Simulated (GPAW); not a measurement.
# Optical response of Ba2HN

Aim: the dielectric function of Ba2HN, and the optical constants that follow from it.

Method: DFT, PBE, plane-wave PAW (GPAW data sets), scalar-relativistic, RPA, optical limit, in GPAW 26.7.0.

Most raw output is cut from this account.

### 1. The structure

Symmetry: R-3m, No. 166, trigonal system. Conventional cell: a = 4.026 Å, b = 4.026 Å, c = 20.493 Å, α = 90.00°, β = 90.00°, γ = 120.00°. Ba has 3 N at 2.77 Å and 3 H at 3.01 Å nearest. N has 6 Ba at 2.77 Å nearest. H has 6 Ba at 3.01 Å nearest. Farther neighbours and most contacts between anions are not listed.

Coordinates:

```cif
data_structure
_symmetry_space_group_name_H-M 'P 1'
_symmetry_Int_Tables_number 1
_cell_length_a 7.2156
_cell_length_b 7.2156
_cell_length_c 7.2156
_cell_angle_alpha 32.398
_cell_angle_beta 32.398
_cell_angle_gamma 32.398
_cell_volume 95.89
loop_
_atom_site_label
_atom_site_type_symbol
_atom_site_fract_x
_atom_site_fract_y
_atom_site_fract_z
_atom_site_occupancy
Ba1 Ba 0.75996 0.75996 0.75996 1
Ba2 Ba 0.24004 0.24004 0.24004 1
N3 N 0.50000 0.50000 0.50000 1
H4 H 0.00000 0.00000 0.00000 1
```

### 2. Ground state

First the ground state: is it a metal or has it a gap?

This step: DFT, PBE, plane-wave PAW (GPAW data sets), scalar-relativistic, ground state (GPAW 26.7.0).

gs.py

```python
from ase import Atoms
from ase.dft.bandgap import bandgap
from gpaw import GPAW, PW, FermiDirac

atoms = Atoms(['Ba', 'Ba', 'N', 'H'],
              cell=[[2.013000000018, 1.162206091889, 6.831000000000],
                    [-2.013000000018, 1.162206091889, 6.831000000000],
                    [0.000000000000, -2.324412183779, 6.831000000000]],
              scaled_positions=[[0.759960000000, 0.759960000000, 0.759960000000],
                                [0.240040000000, 0.240040000000, 0.240040000000],
                                [0.500000000000, 0.500000000000, 0.500000000000],
                                [0.000000000000, 0.000000000000, 0.000000000000]],
              pbc=[True, True, True])
atoms.calc = GPAW(mode=PW(500), xc='PBE', kpts={'size': (7, 7, 7), 'gamma': True},
                  occupations=FermiDirac(0.05), maxiter=150, txt='gs.txt')
print('energy (eV)', atoms.get_potential_energy())
print('Fermi level (eV)', atoms.calc.get_fermi_level())
print('valence electrons', atoms.calc.get_number_of_electrons())
print('gap (eV)', bandgap(atoms.calc, output=None)[0])
print('direct gap (eV)', bandgap(atoms.calc, direct=True, output=None)[0])
atoms.calc.write('gs.gpw')
```

The run is started by

```sh
$ OMP_NUM_THREADS=1 python gs.py
```

Elapsed: 100 s, on 1 thread of Arm Neoverse V1, shared host; peak memory 0.26 GiB.

Read-outs, printed or worked out from the files:

```
energy                 : -16.87 eV
Fermi energy           : 7.231 eV
gap on the k-mesh      : 1.183 eV
direct gap on the mesh : 1.340 eV
electrons              : 26
```

There is a gap, 1.18 eV on this mesh (points off the mesh can give less), so no carriers' term is needed.

### 3. Bands for the response

At the fixed density, many empty bands are solved on the mesh of the response, since the spectrum sums over them.

This step: DFT, PBE, plane-wave PAW (GPAW data sets), scalar-relativistic, bands at fixed density (GPAW 26.7.0).

nscf.py

```python
from ase.dft.bandgap import bandgap
from gpaw import GPAW, FermiDirac

calc = GPAW('gs.gpw').fixed_density(kpts={'size': (9, 9, 9), 'gamma': True}, nbands=65, convergence={'bands': 59},
                                    occupations=FermiDirac(0.001), txt='nscf.txt')
print('gap (eV)', bandgap(calc, output=None)[0])
print('direct gap (eV)', bandgap(calc, direct=True, output=None)[0])
print('top band over the Fermi level (eV)', min(calc.get_eigenvalues(kpt=k)[58] for k in range(len(calc.get_ibz_k_points()))) - calc.get_fermi_level())
calc.write('full.gpw', mode='all')
```

The run is started by

```sh
$ OMP_NUM_THREADS=1 python nscf.py
```

Wall time 14 min (1 thread); peak memory 0.49 GiB.

Numbers from this step:

* gap on the k-mesh: 1.125 eV
* direct gap on the mesh: 1.339 eV

### 4. Dielectric function, RPA

Transitions between filled and empty bands, summed over the zone, give the optical response, so mesh, band count and broadening shape it.

The induced potential is part of this response.

This step: DFT, PBE, plane-wave PAW (GPAW data sets), scalar-relativistic, RPA, optical limit (GPAW 26.7.0).

df.py

```python
from gpaw.response.df import DielectricFunction

df = DielectricFunction('full.gpw', frequencies={'type': 'nonlinear', 'domega0': 0.03, 'omega2': 8},
                        ecut=60,
                        eta=0.1,
                        nbands=59,
                        txt='df.txt')
for direction in ['x', 'z']:
    df.get_dielectric_function(xc='RPA', direction=direction, filename=f'df_{direction}.csv')
```

The run is started by

```sh
$ OMP_NUM_THREADS=1 python df.py
```

It took 2.6 min on 1 thread; peak memory 0.57 GiB.

Numbers from this step:

* electronic dielectric constant ε∞, mean over x, y and z (by symmetry where fewer were run): 6.382
* main peak of Im epsilon, first axis: 3.092 eV

Some rows of df_x.csv (energy; Re and Im without local fields; Re and Im with them):

```text
0.000000, 7.395060, 0.000000, 6.631292, 0.000000
0.555532, 7.598933, 0.078957, 6.805931, 0.067443
1.143969, 8.519321, 0.302746, 7.582929, 0.250879
1.768324, 9.756278, 2.975820, 8.764924, 2.483854
2.431988, 7.712053, 6.208453, 7.403953, 5.481286
3.138794, 4.393293, 6.971016, 4.036223, 6.461272
3.893091, 3.150548, 6.155014, 2.832017, 5.639152
4.699832, 3.587150, 6.165124, 3.294633, 5.149841
5.564682, 0.957440, 4.623316, 0.996669, 4.306698
6.494155, 0.087939, 3.667489, 0.170703, 3.596427
7.495775, 0.522984, 3.143917, 0.574007, 2.994060
8.578281, -0.316910, 2.018035, -0.484269, 1.966702
9.751884, 0.501298, 0.999968, 0.216547, 0.944754
11.028587, 1.006647, 0.685951, 0.482125, 0.738630
12.422601, 1.616040, 1.158324, 1.072607, 0.756908
13.950874, 1.167213, 2.803919, 1.229878, 1.396853
15.633783, 0.743258, 2.354010, 1.052224, 1.258658
17.496047, 0.533856, 1.955539, 0.799539, 1.054951
19.567954, -0.373654, 1.918088, 0.873377, 0.934954
```

The Im ε has structure finer than the step of the table below, so its rows give means over 0.5 eV, whole bins alone (the curve runs from 0 to 21.9 eV). Peaks (eV: height): E ∥ x 3.10: 6.54, 4.93: 5.50; E ∥ z 2.51: 7.00, 3.26: 6.55, 6.44: 4.97.

Values under the direct gap are tails of Lorentzian lines. Table of Im ε by photon energy; means over each step:

```tsv
photon energy (eV)	E ∥ x	E ∥ z
0.5	0.0611	0.0494
1.0	0.191	0.154
1.5	1.18	0.761
2.0	3.36	2.44
2.5	5.66	6.19
3.0	6.15	5.32
3.5	5.13	4.78
4.0	4.87	2.74
4.5	4.47	2.27
5.0	5.26	2.64
5.5	4.41	3.06
6.0	4.14	3.71
6.5	3.38	4.37
7.0	2.96	4.26
7.5	3.08	3.90
8.0	2.58	3.69
8.5	2.13	2.32
9.0	1.54	1.41
9.5	1.18	1.04
10.0	1.01	0.905
10.5	0.977	0.799
11.0	0.809	0.543
11.5	0.647	0.404
12.0	0.585	0.469
12.5	0.702	0.706
13.0	0.661	0.598
13.5	1.05	0.747
14.0	1.36	0.958
14.5	1.27	1.37
15.0	1.08	1.22
15.5	1.24	0.974
16.0	1.21	0.972
16.5	1.21	1.12
17.0	1.17	1.01
17.5	1.05	1.07
18.0	1.00	1.19
18.5	0.991	0.950
19.0	0.937	0.874
19.5	0.943	0.924
20.0	0.992	0.995
20.5	1.03	1.18
21.0	1.14	1.32
21.5	1.25	1.47
```

The Re ε by photon energy:

```tsv
photon energy (eV)	E ∥ x	E ∥ z
0.0	6.63	5.88
0.5	6.77	6.00
1.0	7.30	6.42
1.5	8.60	7.25
2.0	8.78	8.84
2.5	7.13	6.19
3.0	5.25	4.64
3.5	3.79	1.40
4.0	2.25	1.74
4.5	3.31	2.88
5.0	1.83	3.27
5.5	1.10	3.27
6.0	0.394	2.94
6.5	0.159	1.64
7.0	0.484	1.14
7.5	0.574	0.862
8.0	-0.282	-0.535
8.5	-0.427	-0.899
9.0	-0.148	-0.636
9.5	-0.0737	-0.0695
10.0	0.368	0.0903
10.5	0.418	0.312
11.0	0.456	0.450
11.5	0.675	0.749
12.0	1.03	1.18
12.5	1.04	1.11
13.0	1.34	1.23
13.5	1.62	1.44
14.0	1.20	1.51
14.5	1.01	1.41
15.0	1.06	0.982
15.5	1.06	0.912
16.0	0.883	1.18
16.5	0.867	1.07
17.0	0.775	1.02
17.5	0.799	1.07
18.0	0.809	0.999
18.5	0.762	0.770
19.0	0.798	0.964
19.5	0.869	1.01
20.0	0.867	1.13
20.5	0.904	1.13
21.0	0.936	1.02
21.5	0.869	0.767
```

The Im ε, E ∥ x has structure finer than the step of the table below, so its rows give means over 0.5 eV, whole bins alone (the curve runs from 0 to 21.9 eV). Peaks (eV: height): without local fields 3.10: 7.06, 3.85: 6.17, 4.84: 6.62, 13.77: 3.11; with local fields 3.10: 6.54, 4.93: 5.50.

Values under the direct gap are tails of Lorentzian lines. The Im ε, E ∥ x by photon energy; means over each step:

```tsv
photon energy (eV)	without local fields	with local fields
0.5	0.0715	0.0611
1.0	0.229	0.191
1.5	1.46	1.18
2.0	4.08	3.36
2.5	6.37	5.66
3.0	6.65	6.15
3.5	5.60	5.13
4.0	5.37	4.87
4.5	5.27	4.47
5.0	5.97	5.26
5.5	4.75	4.41
6.0	4.44	4.14
6.5	3.53	3.38
7.0	3.17	2.96
7.5	3.18	3.08
8.0	2.59	2.58
8.5	2.19	2.13
9.0	1.58	1.54
9.5	1.21	1.18
10.0	1.05	1.01
10.5	0.993	0.977
11.0	0.758	0.809
11.5	0.747	0.647
12.0	0.906	0.585
12.5	1.05	0.702
13.0	1.06	0.661
13.5	2.41	1.05
14.0	2.75	1.36
14.5	2.14	1.27
15.0	1.99	1.08
15.5	2.38	1.24
16.0	2.06	1.21
16.5	2.04	1.21
17.0	1.88	1.17
17.5	1.91	1.05
18.0	1.92	1.00
18.5	1.95	0.991
19.0	2.04	0.937
19.5	1.95	0.943
20.0	1.59	0.992
20.5	1.17	1.03
21.0	0.934	1.14
21.5	0.724	1.25
```

The reflectivity at normal incidence has structure finer than the step of the table below, so its rows give means over 0.5 eV, whole bins alone (the curve runs from 0 to 21.9 eV). Peaks (eV: height): E ∥ x 2.24: 28.7, 4.98: 26.7, 5.92: 26.9, 7.79: 26.0, 8.58: 26.6; E ∥ z 2.51: 29.9, 3.26: 29.1, 6.49: 25.2, 8.27: 35.3.

The reflectivity at normal incidence by photon energy; means over each step:

```tsv
photon energy (eV)	E ∥ x (%)	E ∥ z (%)
0.5	19.8	17.7
1.0	21.2	18.9
1.5	24.3	21.2
2.0	26.7	25.7
2.5	27.9	28.5
3.0	27.5	24.9
3.5	24.1	24.4
4.0	23.5	14.8
4.5	21.8	12.5
5.0	25.9	14.5
5.5	24.3	16.3
6.0	25.0	18.8
6.5	23.2	22.5
7.0	20.3	23.7
7.5	21.3	24.0
8.0	24.2	30.7
8.5	24.3	32.8
9.0	20.7	31.4
9.5	17.8	19.4
10.0	10.2	13.7
10.5	8.56	10.1
11.0	6.84	5.97
11.5	3.80	1.80
12.0	1.97	1.29
12.5	2.52	2.49
13.0	2.34	1.95
13.5	4.73	2.90
14.0	6.78	4.13
14.5	6.71	6.78
15.0	5.19	6.38
15.5	6.27	4.73
16.0	6.54	4.17
16.5	6.67	5.46
17.0	7.00	4.70
17.5	6.10	5.01
18.0	5.56	6.40
18.5	5.58	5.30
19.0	4.99	3.92
19.5	4.73	4.10
20.0	5.08	4.40
20.5	5.31	5.71
21.0	6.07	7.04
21.5	7.24	9.32
```

The refractive index n and extinction k by photon energy:

```tsv
photon energy (eV)	n, E ∥ x	k, E ∥ x	n, E ∥ z	k, E ∥ z
0	2.58	0	2.43	0
2	3.01	0.521	2.99	0.329
4	1.95	1.25	1.56	0.833
6	1.50	1.36	1.95	0.925
8	1.05	1.18	1.30	1.49
10	0.865	0.617	0.703	0.635
12	1.05	0.267	1.10	0.202
14	1.23	0.554	1.28	0.356
16	1.08	0.540	1.16	0.409
18	1.02	0.481	1.13	0.537
20	1.05	0.479	1.15	0.435
```

From ε follow the optical constants at some laser and lamp lines:

```tsv
wavelength (nm)	n x	k x	R (%) x	1/α x	n z	k z	R (%) z	1/α z
1550	2.65	0.021	20.4	5.8 µm	2.49	0.018	18.2	6.8 µm
450	2.68	1.125	27.7	32 nm	2.28	1.146	24.5	31 nm
405	2.54	1.281	28.3	25 nm	2.41	1.121	25.2	29 nm
365	2.24	1.100	23.4	26 nm	1.91	1.386	26.5	21 nm
308	1.93	1.212	23.2	20 nm	1.57	0.808	13.5	30 nm
248	1.94	1.390	26.6	14 nm	1.94	0.694	14.9	28 nm
193	1.44	1.281	24.2	12 nm	1.98	1.239	24.0	12 nm
```

Below the direct gap, k and the depth come from the tails of the Lorentzian lines, not from transitions.

Rows near the edge hang on the gap, which this functional as a rule makes too small, and phonon-assisted absorption is left out.

### 5. Summary of results

* electronic dielectric constant ε∞, mean over x, y and z (by symmetry where fewer were run) (RPA): 6.38
* main peak of Im epsilon, first axis: 3.09 eV

**Reading.** At this level (PBE, RPA) Ba2HN has a mean ε∞ = 6.38 and n = 2.65 at 1550 nm (E ∥ x), and Im ε peaks at 3.1 eV (E ∥ x). On the mesh the gap is 1.13 eV and the least direct gap 1.34 eV, so on this mesh the band edges lie at different points. Local fields change the static value along x from 7.40 to 6.63 (-10 %). Distinct maxima of Im ε, read by a parabola through the highest points, lie at 3.09 eV (6.5), 3.87 eV (5.7), 4.92 eV (5.5) and 5.87 eV (4.7) for E ∥ x. The static values by axis are 6.63 (x), 5.88 (z). Excitons and phonon-assisted transitions are missing; PBE gaps are as a rule too small, which pulls the onset down and ε∞ up. Spin-orbit coupling is left out although heavy atoms are present. The sum runs over mesh points, so small or evenly spaced maxima can still be ripples of the mesh.

[Machine, clock and banner lines and Python warnings are left out of the logs.]

[Logs are printed without paths, hosts, clocks, repeated set-up lines and the standing remarks that a program may print on its own settings, such as how far it seeks lower states.]

[Hosts, paths, dates, database ids (printed as entryN), source tags and the programs' standing remarks are cut or masked in the printed files.]
